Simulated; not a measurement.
**Where Sb_N puts its levels in the gap of GaN (P6_3mc)**

Aim: at which Fermi levels does Sb_N in GaN (P6_3mc) change its charge? The model is a cell of 72 host atoms with 1 N taken out and 1 Sb put in.

Program: an electronic-structure code. Level of theory: place-levels on r2SCAN runs: charge-transition levels and formation energies with image-charge correction and potential alignment at the atomic sites; PAW set soft_1. Results are calculated unless marked as measured.

The experiments to compare with:

“Momentum selectivity and anisotropy effects in the nitrogen K-edge resonant inelastic X-ray scattering from GaN” (2004, arxiv:cond-mat/0412304) quotes from earlier work for GaN, wurtzite (quoted literature value, sample not specified): band gap (experimental optical band gap (direct, Gamma)) 3.4 eV [Rounded literature optical gap quoted in passing for comparison with the calculation …].

This is a report of a sequence of runs, with most program output left out.

**1. Set-up**

The cell holds 72 atoms: 36 Ga, 35 N and 1 Sb. Cell: a = 9.550 Å, b = 9.550 Å, c = 10.368 Å, α = 90.0°, β = 90.0°, γ = 120.0°. It derives from GaN (space group P6_3mc). Nearest the centre at fractional (0.556, 0.444, 0.438): Sb35 at 0.00 Å, Ga26 at 1.95 Å, Ga58 at 1.95 Å, Ga34 at 1.95 Å, Ga33 at 1.95 Å, N28 at 3.18 Å, N32 at 3.18 Å, N60 at 3.18 Å.

As a file:

The host's dielectric constants go in as inputs: (5.83, 5.83, 6.02) for the electrons alone, (10.10, 10.10, 11.19) with the ions, computed on the host (DFPT, PBEsol, on the r2SCAN cell), and a cell off the functional's own equilibrium shifts the ionic part.

The cell's shortest repeat is 9.5 Å.

**2. What was run first**

A transition level is the Fermi level at which two charge states cost the same, so each charge needs its own total energy, at its own relaxed structure.

Random displacements of about 0.05 Å break the site symmetry at the start, so that the relaxation can reach a distorted minimum if there is one. Forces are taken at one point at (¼, ¼, ¼). The cell holds 1 electron more than the neutral one, with a uniform background that keeps it neutral on the whole. The electron count is odd, so at least one spin is unpaired; this run locks the moment at 1 μB.

The sampling was tested on the host first: at the k-points planned (1x1x1 shifted 0.25 0.25 0.25) its energy lies -0.023 eV an atom from the dense-mesh value, a large miss, so this sampling is coarse for the host.

One state's input; the others differ in charge, spin, start and seed, and in occupations where the table says so.

Input file qm1_M1.relax/input.yaml:

```yaml
crystal:
  lattice:
    - [9.54981763, 0.0, 0.0]
    - [-4.77490882, 8.27038467, 0.0]
    - [0.0, 0.0, 10.36766323]
  atoms:
    - { symbol: Ga, position: [0.22222222, 0.11111111, 0.24955312] }
    - { symbol: Ga, position: [0.11111111, 0.22222222, 0.49955312] }
    - { symbol: "N", position: [0.22222222, 0.11111111, 0.43794688] }
    - { symbol: "N", position: [0.11111111, 0.22222222, 0.18794688] }
    - { symbol: Ga, position: [0.22222222, 0.11111111, 0.74955312] }
    - { symbol: Ga, position: [0.11111111, 0.22222222, 0.99955312] }
    - { symbol: "N", position: [0.22222222, 0.11111111, 0.93794688] }
    - { symbol: "N", position: [0.11111111, 0.22222222, 0.68794688] }
    - { symbol: Ga, position: [0.22222222, 0.44444444, 0.24955312] }
    - { symbol: Ga, position: [0.11111111, 0.55555556, 0.49955312] }
    - { symbol: "N", position: [0.22222222, 0.44444444, 0.43794688] }
    - { symbol: "N", position: [0.11111111, 0.55555556, 0.18794688] }
    - { symbol: Ga, position: [0.22222222, 0.44444444, 0.74955312] }
    - { symbol: Ga, position: [0.11111111, 0.55555556, 0.99955312] }
    - { symbol: "N", position: [0.22222222, 0.44444444, 0.93794688] }
    - { symbol: "N", position: [0.11111111, 0.55555556, 0.68794688] }
    - { symbol: Ga, position: [0.22222222, 0.77777778, 0.24955312] }
    - { symbol: Ga, position: [0.11111111, 0.88888889, 0.49955312] }
    - { symbol: "N", position: [0.22222222, 0.77777778, 0.43794688] }
    - { symbol: "N", position: [0.11111111, 0.88888889, 0.18794688] }
    - { symbol: Ga, position: [0.22222222, 0.77777778, 0.74955312] }
    - { symbol: Ga, position: [0.11111111, 0.88888889, 0.99955312] }
    - { symbol: "N", position: [0.22222222, 0.77777778, 0.93794688] }
    - { symbol: "N", position: [0.11111111, 0.88888889, 0.68794688] }
    - { symbol: Ga, position: [0.55555556, 0.11111111, 0.24955312] }
    - { symbol: Ga, position: [0.44444444, 0.22222222, 0.49955312] }
    - { symbol: "N", position: [0.55555556, 0.11111111, 0.43794688] }
    - { symbol: "N", position: [0.44444444, 0.22222222, 0.18794688] }
    - { symbol: Ga, position: [0.55555556, 0.11111111, 0.74955312] }
    - { symbol: Ga, position: [0.44444444, 0.22222222, 0.99955312] }
    - { symbol: "N", position: [0.55555556, 0.11111111, 0.93794688] }
    - { symbol: "N", position: [0.44444444, 0.22222222, 0.68794688] }
    - { symbol: Ga, position: [0.55555556, 0.44444444, 0.24955312] }
    - { symbol: Ga, position: [0.44444444, 0.55555556, 0.49955312] }
    - { symbol: Sb, position: [0.55555556, 0.44444444, 0.43794688] }
    - { symbol: "N", position: [0.44444444, 0.55555556, 0.18794688] }
    - { symbol: Ga, position: [0.55555556, 0.44444444, 0.74955312] }
    - { symbol: Ga, position: [0.44444444, 0.55555556, 0.99955312] }
    - { symbol: "N", position: [0.55555556, 0.44444444, 0.93794688] }
    - { symbol: "N", position: [0.44444444, 0.55555556, 0.68794688] }
    - { symbol: Ga, position: [0.55555556, 0.77777778, 0.24955312] }
    - { symbol: Ga, position: [0.44444444, 0.88888889, 0.49955312] }
    - { symbol: "N", position: [0.55555556, 0.77777778, 0.43794688] }
    - { symbol: "N", position: [0.44444444, 0.88888889, 0.18794688] }
    - { symbol: Ga, position: [0.55555556, 0.77777778, 0.74955312] }
    - { symbol: Ga, position: [0.44444444, 0.88888889, 0.99955312] }
    - { symbol: "N", position: [0.55555556, 0.77777778, 0.93794688] }
    - { symbol: "N", position: [0.44444444, 0.88888889, 0.68794688] }
    - { symbol: Ga, position: [0.88888889, 0.11111111, 0.24955312] }
    - { symbol: Ga, position: [0.77777778, 0.22222222, 0.49955312] }
    - { symbol: "N", position: [0.88888889, 0.11111111, 0.43794688] }
    - { symbol: "N", position: [0.77777778, 0.22222222, 0.18794688] }
    - { symbol: Ga, position: [0.88888889, 0.11111111, 0.74955312] }
    - { symbol: Ga, position: [0.77777778, 0.22222222, 0.99955312] }
    - { symbol: "N", position: [0.88888889, 0.11111111, 0.93794688] }
    - { symbol: "N", position: [0.77777778, 0.22222222, 0.68794688] }
    - { symbol: Ga, position: [0.88888889, 0.44444444, 0.24955312] }
    - { symbol: Ga, position: [0.77777778, 0.55555556, 0.49955312] }
    - { symbol: "N", position: [0.88888889, 0.44444444, 0.43794688] }
    - { symbol: "N", position: [0.77777778, 0.55555556, 0.18794688] }
    - { symbol: Ga, position: [0.88888889, 0.44444444, 0.74955312] }
    - { symbol: Ga, position: [0.77777778, 0.55555556, 0.99955312] }
    - { symbol: "N", position: [0.88888889, 0.44444444, 0.93794688] }
    - { symbol: "N", position: [0.77777778, 0.55555556, 0.68794688] }
    - { symbol: Ga, position: [0.88888889, 0.77777778, 0.24955312] }
    - { symbol: Ga, position: [0.77777778, 0.88888889, 0.49955312] }
    - { symbol: "N", position: [0.88888889, 0.77777778, 0.43794688] }
    - { symbol: "N", position: [0.77777778, 0.88888889, 0.18794688] }
    - { symbol: Ga, position: [0.88888889, 0.77777778, 0.74955312] }
    - { symbol: Ga, position: [0.77777778, 0.88888889, 0.99955312] }
    - { symbol: "N", position: [0.88888889, 0.77777778, 0.93794688] }
    - { symbol: "N", position: [0.77777778, 0.88888889, 0.68794688] }
  host:
    repeats: [3, 3, 2]
    atoms:
      - { symbol: Ga, position: [0.66666667, 0.33333333, 0.49910624] }
      - { symbol: Ga, position: [0.33333333, 0.66666667, 0.99910624] }
      - { symbol: "N", position: [0.66666667, 0.33333333, 0.87589376] }
      - { symbol: "N", position: [0.33333333, 0.66666667, 0.37589376] }
total_charge: -1
basis:
  ecutwfc: 500
  xc_grid: 2
hamiltonian:
  xc: r2scan
  pseudopotentials: { kind: paw, paw: { folder: soft_1 } }
kpoints:
  mp_grid: { grid: [1, 1, 1], shift: [0.25, 0.25, 0.25] }
magnetization:
  spin_polarized: true
  initial_magnetization: 1
  spin_locking: { lock_magnetization: hard }
scf:
  occupations: { method: fixed }
  max_iter: 60
output:
  forces: true
  charged_corrections:
    epsilon: [5.83, 5.83, 6.02]
    static_epsilon: [10.1, 10.1, 11.19]
    defect_position: [0.555556, 0.444444, 0.437947]
relax:
  f_tol: 0.02
  max_steps: 80
  random_displacement: { amplitude: 0.05, seed: 1922 }
checkpoint:
  write: "../qm1_M1.relax.run"
  compress: false
  write_wavefunctions: true
  write_every: 100000
```

Started as:

```sh
$ dft run input.yaml --threads 4 --pin off --max-ram 15073MiB --backend cpu --events-out ev --progress --plain --runs-dir out
```

Defect states can disperse in a cell of this size, so the energy is taken again at a 2×2×2 shifted mesh, on the relaxed structure.

The run of this state that the levels use, under r2SCAN:

Input file qm1_M1.point/input.yaml:

```yaml
crystal:
  checkpoint: "../qm1_M1.relax.run"
  host: checkpoint
total_charge: -1
basis:
  ecutwfc: 500
  xc_grid: 2
hamiltonian:
  xc: r2scan
  pseudopotentials: { kind: paw, paw: { folder: soft_1 } }
kpoints:
  mp_grid: { grid: [2, 2, 2], shift: [0.5, 0.5, 0.5] }
magnetization:
  spin_polarized: true
  initial_magnetization: 1
  spin_locking: { lock_magnetization: hard }
scf:
  occupations: { method: fermi_dirac, width: 0.01 }
  max_iter: 60
output:
  forces: true
  eigenvalues: true
  charged_corrections:
    epsilon: [5.83, 5.83, 6.02]
    static_epsilon: [10.1, 10.1, 11.19]
    defect_position: [0.555556, 0.444444, 0.437947]
  eigenstates: { localisation: true }
  populations: true
  efg: {}
  band_densities: [{ bands: [v1, v1] }, { bands: [c1, c1] }]
  write_density: true
  write_potential: true
  volumetric_format: npy
  elf: true
checkpoint:
  read: "../qm1_M1.relax.run"
  write: "../qm1_M1.point.run"
  compress: false
  write_wavefunctions: false
  write_every: 100000
```

Relaxations under r2SCAN at one point at (¼, ¼, ¼); times on 4 threads of Arm Neoverse V1, shared host:

```
charge  moment (μB)  occupations    outcome  steps  largest displacement against the far atoms (Å)     time
    −1            1        fixed  converged      7                                            0.49  8.9 min
     0            0        fixed  converged      6                                            0.51  3.7 min
    +1            1        fixed  converged      7                                            0.55   10 min
```

Single points under r2SCAN at a 2×2×2 shifted mesh; times on 4 threads of Arm Neoverse V1, shared host:

```
charge  moment (μB)  occupations    outcome     time
    −1            1  fermi-dirac  converged  8.9 min
     0            0  fermi-dirac  converged  3.6 min
    +1            1  fermi-dirac  converged    1.9 h
```

Distances (Å) from Sb35 to the nearest atoms after relaxation with r2SCAN:

```
charge  moment (μB)       1.       2.       3.       4.       5.      6.
    −1            1  Ga 2.35  Ga 2.36  Ga 2.36  Ga 2.38  Ga 3.25  N 3.25
     0            0  Ga 2.34  Ga 2.35  Ga 2.35  Ga 2.37   N 3.25  N 3.26
    +1            1  Ga 2.38  Ga 2.38  Ga 2.39  Ga 2.43   N 3.22  N 3.22
```

**3. Placing the levels, r2SCAN**

A charged cell interacts with its images and the background, and its potential has another zero than the host's. place-levels removes the first by a point-charge model, screened by the static dielectric constant since the ions have relaxed around the charge, and the second by comparing potentials at atoms far from the defect.

The host is a run of the defect-free crystal in the same cutoffs, grids and k-points, so that basis and sampling errors cancel in part in the differences. The host is run in a cell of 4 atoms on a matching mesh. Its band edges are searched through the zone by a band path, so the gap is smaller than, or equal to, that on the mesh. Chemical potentials are energies per atom of N (N2 molecule) and Sb (A7 rhombohedral), run with the same functional and cutoff.

Input file levels.point.yaml:

```yaml
host:
  run: host.point.run
states: [qm1_M1.point.run, q0.point.run, qp1_M1.point.run]
geometry_from:
  qm1_M1.point.run: qm1_M1.relax.run
  q0.point.run: q0.relax.run
  qp1_M1.point.run: qp1_M1.relax.run
  host.point.run: host.relax.run
chemical_potentials:
  "N":
    energy: -384.814403
    dataset: "<sha256 of the dataset>"
  Sb:
    energy: -6499.197686
    dataset: <sha256 of the dataset>
epsilon: [5.83, 5.83, 6.02]
static_epsilon: [10.1, 10.1, 11.19]
vertical:
  - { from: qm1_M1.point.run, to: qm1_M1.point_neutral.run }
  - { from: qp1_M1.point.run, to: qp1_M1.point_neutral.run }
```

Started as:

```sh
$ dft place-levels levels.point.yaml -- --threads 4 --pin off --max-ram 15073MiB
```

The job ended after 0.42 s (4 threads of Arm Neoverse V1, shared host).

(Part 1 of 2 ends here.)

[Logs are printed without paths, hosts, clocks, repeated set-up lines and the standing remarks that a program may print on its own settings, such as how far it seeks lower states.]

[Hosts, paths, dates, database ids (printed as entryN), source tags and the programs' standing remarks are cut or masked in the printed files.]

[Where a table of states has a column of steps, it counts the stored structures, which are thinned; the runs took as many ionic steps or more.]

[A defect's name tells the site on which it was built; relaxed atoms can leave that site.]

[For some hosts the program warned that the k-mesh of the response run may be too coarse for force constants and the static dielectric constant; such warnings are not shown here.]
